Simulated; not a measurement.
# A scaling study of G0W0 on AlOCl (Pmmn), part 2 of 2

Aim: time one G0W0 calculation on AlOCl (Pmmn) in larger cells, without symmetry and on fewer threads.

G0W0 on LDA, plane waves, PAW. Known limits of the many-body steps: not at the basis limit; coarse k mesh.

So far. Step 7 (8 threads, 4×4×2 mesh): Against the run with 4×4×2 mesh, 95 empty bands, screening to 60 eV, the gap moves by +0.000 eV. Step 8 (12 atoms (2×1×1 cells), 2×4×2 mesh): The gap on the mesh goes from 5.57 eV to 8.31 eV, a correction of +2.74 eV. Between the two edge states, bare exchange in place of the xc potential would open the gap by 9.54 eV, and correlation takes back 6.80 eV.

### Step 9. 24 atoms (2×2×1 cells), 2×2×2 mesh

Contents of input.yaml:

```yaml
crystal:
  lattice:
    - [6.2828803, 0.0, 0.0]
    - [0.0, 7.23804668, 0.0]
    - [0.0, 0.0, 7.9259866]
  atoms:
    - { symbol: Al, position: [0.25, 0.0, 0.89637342] }
    - { symbol: Al, position: [0.0, 0.25, 0.10362658] }
    - { symbol: Cl, position: [0.0, 0.0, 0.68555088] }
    - { symbol: Cl, position: [0.25, 0.25, 0.31444912] }
    - { symbol: O, position: [0.25, 0.25, 0.95138875] }
    - { symbol: O, position: [0.0, 0.0, 0.04861125] }
    - { symbol: Al, position: [0.25, 0.5, 0.89637342] }
    - { symbol: Al, position: [0.0, 0.75, 0.10362658] }
    - { symbol: Cl, position: [0.0, 0.5, 0.68555088] }
    - { symbol: Cl, position: [0.25, 0.75, 0.31444912] }
    - { symbol: O, position: [0.25, 0.75, 0.95138875] }
    - { symbol: O, position: [0.0, 0.5, 0.04861125] }
    - { symbol: Al, position: [0.75, 0.0, 0.89637342] }
    - { symbol: Al, position: [0.5, 0.25, 0.10362658] }
    - { symbol: Cl, position: [0.5, 0.0, 0.68555088] }
    - { symbol: Cl, position: [0.75, 0.25, 0.31444912] }
    - { symbol: O, position: [0.75, 0.25, 0.95138875] }
    - { symbol: O, position: [0.5, 0.0, 0.04861125] }
    - { symbol: Al, position: [0.75, 0.5, 0.89637342] }
    - { symbol: Al, position: [0.5, 0.75, 0.10362658] }
    - { symbol: Cl, position: [0.5, 0.5, 0.68555088] }
    - { symbol: Cl, position: [0.75, 0.75, 0.31444912] }
    - { symbol: O, position: [0.75, 0.75, 0.95138875] }
    - { symbol: O, position: [0.5, 0.5, 0.04861125] }
kpoints:
  mp_grid: { grid: [2, 2, 2] }
hamiltonian:
  xc: lda
scf:
  occupations: { method: fixed }
gw:
  n_empty_bands: 380
  ecut_chi: 60.0
  qp_bands: [v1, c1]
  qp_kpoints: band_edges
  screening: { model: contour_deformation }
```

On the command line:

```console
$ dft run input.yaml --threads 16 --pin off --max-ram 36864MiB --backend cpu --events-out ev --progress --plain --runs-dir out
```

Numbers of over 12 decimals in the logs are rounded to 6 here.

The log of the run:

```text
[...]
Crystal: 24 atoms, lattice volume = 360.440 Å³
Basis set: ecut = 420 eV, 7023 PW (Γ)
Bands: 88, of which v1, the nominal top of the filled ones, is band 64 counted from 1 (63 counted from 0)
Symmetry: 32 space group operations
[...]
k-points: 8
[...]
3    65     10.1428    -7.7675    -3.7262   -13.3491  0.8414    12.0228    11.9982  root
[...]
6    64      2.8958   -22.7303     3.5817   -18.0490  0.8046     1.7853     1.7961  root
     6    65     11.1767   -10.0284    -3.9562   -15.9062  0.8333    13.1270    13.0983  root
     7    64      3.0377   -22.4329     3.4157   -17.9035  0.8060     1.9131     1.9241  root
     7    65     11.1177    -9.9869    -3.9750   -16.0153  0.8311    13.2048    13.1710  root
[key lines of the parts left out:]
SCF converged after 7 iterations
Free energy (F): -16936.222345 eV
Fermi energy:    3.466806 eV
```

Wall time 41 s (16 threads of Arm Neoverse V2, shared host); peak memory 4.6 GiB.

This step gave:

* bands summed: 444
* RPA ε∞ on this mesh (eigenvalues): 2.794, 2.878, 3.466
* plane waves in the screening matrix: 373
* G0W0 gap on the mesh: 8.308 eV
* k of the valence top: 0, 0, 0
* k of the conduction bottom: 0, 0, 0
* starting gap on the mesh: 5.570 eV
* least direct G0W0 gap on the computed points: 8.308 eV

The gap on the mesh goes from 5.57 eV to 8.31 eV, a correction of +2.74 eV. Between the two edge states, bare exchange in place of the xc potential would open the gap by 9.54 eV, and correlation takes back 6.80 eV.

### Step 10. 48 atoms (2×2×2 cells), 2×2×1 mesh

Contents of input.yaml:

```yaml
crystal:
  lattice:
    - [6.2828803, 0.0, 0.0]
    - [0.0, 7.23804668, 0.0]
    - [0.0, 0.0, 15.8519732]
  atoms:
    - { symbol: Al, position: [0.25, 0.0, 0.44818671] }
    - { symbol: Al, position: [0.0, 0.25, 0.05181329] }
    - { symbol: Cl, position: [0.0, 0.0, 0.34277544] }
    - { symbol: Cl, position: [0.25, 0.25, 0.15722456] }
    - { symbol: O, position: [0.25, 0.25, 0.475694375] }
    - { symbol: O, position: [0.0, 0.0, 0.024305625] }
    - { symbol: Al, position: [0.25, 0.0, 0.94818671] }
    - { symbol: Al, position: [0.0, 0.25, 0.55181329] }
    - { symbol: Cl, position: [0.0, 0.0, 0.84277544] }
    - { symbol: Cl, position: [0.25, 0.25, 0.65722456] }
    - { symbol: O, position: [0.25, 0.25, 0.975694375] }
    - { symbol: O, position: [0.0, 0.0, 0.524305625] }
    - { symbol: Al, position: [0.25, 0.5, 0.44818671] }
    - { symbol: Al, position: [0.0, 0.75, 0.05181329] }
    - { symbol: Cl, position: [0.0, 0.5, 0.34277544] }
    - { symbol: Cl, position: [0.25, 0.75, 0.15722456] }
    - { symbol: O, position: [0.25, 0.75, 0.475694375] }
    - { symbol: O, position: [0.0, 0.5, 0.024305625] }
    - { symbol: Al, position: [0.25, 0.5, 0.94818671] }
    - { symbol: Al, position: [0.0, 0.75, 0.55181329] }
    - { symbol: Cl, position: [0.0, 0.5, 0.84277544] }
    - { symbol: Cl, position: [0.25, 0.75, 0.65722456] }
    - { symbol: O, position: [0.25, 0.75, 0.975694375] }
    - { symbol: O, position: [0.0, 0.5, 0.524305625] }
    - { symbol: Al, position: [0.75, 0.0, 0.44818671] }
    - { symbol: Al, position: [0.5, 0.25, 0.05181329] }
    - { symbol: Cl, position: [0.5, 0.0, 0.34277544] }
    - { symbol: Cl, position: [0.75, 0.25, 0.15722456] }
    - { symbol: O, position: [0.75, 0.25, 0.475694375] }
    - { symbol: O, position: [0.5, 0.0, 0.024305625] }
    - { symbol: Al, position: [0.75, 0.0, 0.94818671] }
    - { symbol: Al, position: [0.5, 0.25, 0.55181329] }
    - { symbol: Cl, position: [0.5, 0.0, 0.84277544] }
    - { symbol: Cl, position: [0.75, 0.25, 0.65722456] }
    - { symbol: O, position: [0.75, 0.25, 0.975694375] }
    - { symbol: O, position: [0.5, 0.0, 0.524305625] }
    - { symbol: Al, position: [0.75, 0.5, 0.44818671] }
    - { symbol: Al, position: [0.5, 0.75, 0.05181329] }
    - { symbol: Cl, position: [0.5, 0.5, 0.34277544] }
    - { symbol: Cl, position: [0.75, 0.75, 0.15722456] }
    - { symbol: O, position: [0.75, 0.75, 0.475694375] }
    - { symbol: O, position: [0.5, 0.5, 0.024305625] }
    - { symbol: Al, position: [0.75, 0.5, 0.94818671] }
    - { symbol: Al, position: [0.5, 0.75, 0.55181329] }
    - { symbol: Cl, position: [0.5, 0.5, 0.84277544] }
    - { symbol: Cl, position: [0.75, 0.75, 0.65722456] }
    - { symbol: O, position: [0.75, 0.75, 0.975694375] }
    - { symbol: O, position: [0.5, 0.5, 0.524305625] }
kpoints:
  mp_grid: { grid: [2, 2, 1] }
hamiltonian:
  xc: lda
scf:
  occupations: { method: fixed }
gw:
  n_empty_bands: 760
  ecut_chi: 60.0
  qp_bands: [v1, c1]
  qp_kpoints: band_edges
  screening: { model: contour_deformation }
```

The log of the run:

```text
[...]
Crystal: 48 atoms, lattice volume = 720.881 Å³
Basis set: ecut = 420 eV, 14069 PW (Γ)
Bands: 176, of which v1, the nominal top of the filled ones, is band 128 counted from 1 (127 counted from 0)
Symmetry: 64 space group operations
[...]
k-points: 4
[...]
1   128      3.2677   -21.7098     2.8440   -17.8042  0.8140     2.1973     2.2061  root
     1   129     10.1428    -7.7675    -3.7260   -13.3491  0.8414    12.0229    11.9983  root
     2   128      3.3403   -21.4951     3.1102   -17.1733  0.8077     2.1156     2.1286  root
     2   129     10.4910   -10.3459    -3.8424   -16.1705  0.8342    12.5024    12.4732  root
     3   128      3.0377   -22.4329     3.4156   -17.9035  0.8060     1.9130     1.9239  root
     3   129     11.1177    -9.9869    -3.9749   -16.0153  0.8311    13.2049    13.1711  root
[key lines of the parts left out:]
SCF converged after 7 iterations
Free energy (F): -33872.444690 eV
Fermi energy:    3.466808 eV
```

The job ended after 2.1 min (16 threads; peak memory 11 GiB; 30 min of CPU time).

Numbers from this step:

| Item | Value |
| --- | --- |
| bands summed | 888 |
| RPA ε∞ on this mesh (eigenvalues) | 2.794, 2.878, 3.466 |
| plane waves in the screening matrix | 743 |
| G0W0 gap on the mesh | 8.308 eV |
| k of the valence top | 0, 0, 0 |
| k of the conduction bottom | 0, 0, 0 |
| starting gap on the mesh | 5.570 eV |
| least direct G0W0 gap on the computed points | 8.308 eV |

The gap on the mesh goes from 5.57 eV to 8.31 eV, a correction of +2.74 eV. Between the two edge states, bare exchange in place of the xc potential would open the gap by 9.54 eV, and correlation takes back 6.80 eV.

### Step 11. 96 atoms (4×2×2 cells), 1×2×1 mesh

Contents of input.yaml:

```yaml
crystal:
  lattice:
    - [12.5657606, 0.0, 0.0]
    - [0.0, 7.23804668, 0.0]
    - [0.0, 0.0, 15.8519732]
  atoms:
    - { symbol: Al, position: [0.125, 0.0, 0.44818671] }
    - { symbol: Al, position: [0.0, 0.25, 0.05181329] }
    - { symbol: Cl, position: [0.0, 0.0, 0.34277544] }
    - { symbol: Cl, position: [0.125, 0.25, 0.15722456] }
    - { symbol: O, position: [0.125, 0.25, 0.475694375] }
    - { symbol: O, position: [0.0, 0.0, 0.024305625] }
    - { symbol: Al, position: [0.125, 0.0, 0.94818671] }
    - { symbol: Al, position: [0.0, 0.25, 0.55181329] }
    - { symbol: Cl, position: [0.0, 0.0, 0.84277544] }
    - { symbol: Cl, position: [0.125, 0.25, 0.65722456] }
    - { symbol: O, position: [0.125, 0.25, 0.975694375] }
    - { symbol: O, position: [0.0, 0.0, 0.524305625] }
    - { symbol: Al, position: [0.125, 0.5, 0.44818671] }
    - { symbol: Al, position: [0.0, 0.75, 0.05181329] }
    - { symbol: Cl, position: [0.0, 0.5, 0.34277544] }
    - { symbol: Cl, position: [0.125, 0.75, 0.15722456] }
    - { symbol: O, position: [0.125, 0.75, 0.475694375] }
    - { symbol: O, position: [0.0, 0.5, 0.024305625] }
    - { symbol: Al, position: [0.125, 0.5, 0.94818671] }
    - { symbol: Al, position: [0.0, 0.75, 0.55181329] }
    - { symbol: Cl, position: [0.0, 0.5, 0.84277544] }
    - { symbol: Cl, position: [0.125, 0.75, 0.65722456] }
    - { symbol: O, position: [0.125, 0.75, 0.975694375] }
    - { symbol: O, position: [0.0, 0.5, 0.524305625] }
    - { symbol: Al, position: [0.375, 0.0, 0.44818671] }
    - { symbol: Al, position: [0.25, 0.25, 0.05181329] }
    - { symbol: Cl, position: [0.25, 0.0, 0.34277544] }
    - { symbol: Cl, position: [0.375, 0.25, 0.15722456] }
    - { symbol: O, position: [0.375, 0.25, 0.475694375] }
    - { symbol: O, position: [0.25, 0.0, 0.024305625] }
[... 60 atom lines left out ...]
    - { symbol: Al, position: [0.875, 0.5, 0.94818671] }
    - { symbol: Al, position: [0.75, 0.75, 0.55181329] }
    - { symbol: Cl, position: [0.75, 0.5, 0.84277544] }
    - { symbol: Cl, position: [0.875, 0.75, 0.65722456] }
    - { symbol: O, position: [0.875, 0.75, 0.975694375] }
    - { symbol: O, position: [0.75, 0.5, 0.524305625] }
kpoints:
  mp_grid: { grid: [1, 2, 1] }
hamiltonian:
  xc: lda
scf:
  occupations: { method: fixed }
gw:
  n_empty_bands: 1520
  ecut_chi: 60.0
  qp_bands: [v1, c1]
  qp_kpoints: band_edges
  screening: { model: contour_deformation }
```

The log of the run:

```text
[...]
Crystal: 96 atoms, lattice volume = 1441.762 Å³
Basis set: ecut = 420 eV, 28153 PW (Γ)
Bands: 352, of which v1, the nominal top of the filled ones, is band 256 counted from 1 (255 counted from 0)
Symmetry: 128 space group operations
[...]
k-points: 2
[...]
k-point 1: bands = [... 252 lower, 3.1862, 3.1862, 3.2677, 3.2677, 10.1428, 10.1428, 10.1428, 10.1428, ... 92 higher]
[...]
0   256      3.4668   -21.5162     3.0762   -17.2314  0.8084     2.2455     2.2583  root
     0   257      9.0364    -9.1586    -3.7239   -14.4126  0.8466    10.5816    10.5664  root
     1   256      3.2677   -21.7098     2.8440   -17.8042  0.8140     2.1973     2.2061  root
     1   257     10.1428    -7.7675    -3.7259   -13.3491  0.8414    12.0230    11.9984  root
[key lines of the parts left out:]
SCF converged after 7 iterations
Free energy (F): -67744.889381 eV
Fermi energy:    3.466799 eV
```

It took 7.3 min on 16 threads; peak memory 23 GiB.

This step gave:

```yaml
bands_summed: 1776
rpa_eps_infinity_on_this_mesh_eigenvalues: 2.794, 2.878, 3.466
plane_waves_in_the_screening_matrix: 1527
g0w0_gap_on_the_mesh: 8.308 eV
k_of_the_valence_top: 0, 0, 0
k_of_the_conduction_bottom: 0, 0, 0
starting_gap_on_the_mesh: 5.570 eV
least_direct_g0w0_gap_on_the_computed_points: 8.308 eV
```

The gap on the mesh goes from 5.57 eV to 8.31 eV, a correction of +2.74 eV. Between the two edge states, bare exchange in place of the xc potential would open the gap by 9.54 eV, and correlation takes back 6.80 eV.

### Step 12. The runs together

A supercell on the folded mesh samples the same points as the primitive cell, so the gap should stay. Times are wall times on shared hardware, named with each run.

| run | mesh | irreducible k | bands | screening plane waves | threads | gap (eV) | time | CPU time | host memory (GiB) |
| --- | --- | --- | --- | --- | --- | --- | --- | --- | --- |
| 6 atoms (1×1×1 cells) | 4×4×2 | 18 | 111 | 85 | 16 | 8.308 | 4.3 s | 46 s | 0.85 |
| no symmetry | 4×4×2 | 20 | 111 | 85 | 16 | 8.308 | 6.8 s | 75 s | 1.2 |
| 1 thread | 4×4×2 | 18 | 111 | 85 | 1 | 8.308 | 30 s | 30 s | 0.35 |
| 2 threads | 4×4×2 | 18 | 111 | 85 | 2 | 8.308 | 16 s | 31 s | 0.37 |
| 4 threads | 4×4×2 | 18 | 111 | 85 | 4 | 8.308 | 9.2 s | 33 s | 0.44 |
| 8 threads | 4×4×2 | 18 | 111 | 85 | 8 | 8.308 | 5.8 s | 38 s | 0.57 |
| 12 atoms (2×1×1 cells) | 2×4×2 | 12 | 222 | 193 | 16 | 8.308 | 11 s | 2.6 min | 2.0 |
| 24 atoms (2×2×1 cells) | 2×2×2 | 8 | 444 | 373 | 16 | 8.308 | 41 s | 9.9 min | 4.6 |
| 48 atoms (2×2×2 cells) | 2×2×1 | 4 | 888 | 743 | 16 | 8.308 | 2.1 min | 30 min | 11 |
| 96 atoms (4×2×2 cells) | 1×2×1 | 2 | 1776 | 1527 | 16 | 8.308 | 7.3 min | 1.5 h | 23 |

### Step 13. Outcome

| Item | Value |
| --- | --- |
| 6 atoms (1×1×1 cells) | 4.3 s, gap 8.31 eV |
| no symmetry | 6.8 s, gap 8.31 eV |
| 1 thread | 30 s, gap 8.31 eV |
| 2 threads | 16 s, gap 8.31 eV |
| 4 threads | 9.2 s, gap 8.31 eV |
| 8 threads | 5.8 s, gap 8.31 eV |
| 12 atoms (2×1×1 cells) | 11 s, gap 8.31 eV |
| 24 atoms (2×2×1 cells) | 41 s, gap 8.31 eV |
| 48 atoms (2×2×2 cells) | 2.1 min, gap 8.31 eV |
| 96 atoms (4×2×2 cells) | 7.3 min, gap 8.31 eV |

**Reading.** From 6 to 96 atoms the gap stays within 0.001 eV, while the time grows 102-fold. Over the last step it grows as about the power 1.8 of the size; fewer k points offset part of the fourth-power cost of the screening. Without symmetry the mesh holds 20 points in place of 18, the time changes by less than twofold and the gap changes by +0.000 eV. Going from 1 to 16 threads speeds the run 7.0-fold, an efficiency of about 44 %. The host was shared, so single times are good to a factor of about two.

[Paths, hosts, dates, memory and timing lines, banners, echoed tables and standing remarks are left out of the program output.]

[Logs are printed without paths, hosts, clocks, repeated set-up lines and the standing remarks that a program may print on its own settings, such as how far it seeks lower states.]

[Runs of the session that timed out or met a known fault of the program may be left out.]

[Cells called generated may have been cut or substituted from an entry of the Crystallography Open Database or the Materials Project.]

[Hosts, paths, dates, database ids (printed as entryN), source tags and the programs' standing remarks are cut or masked in the printed files.]
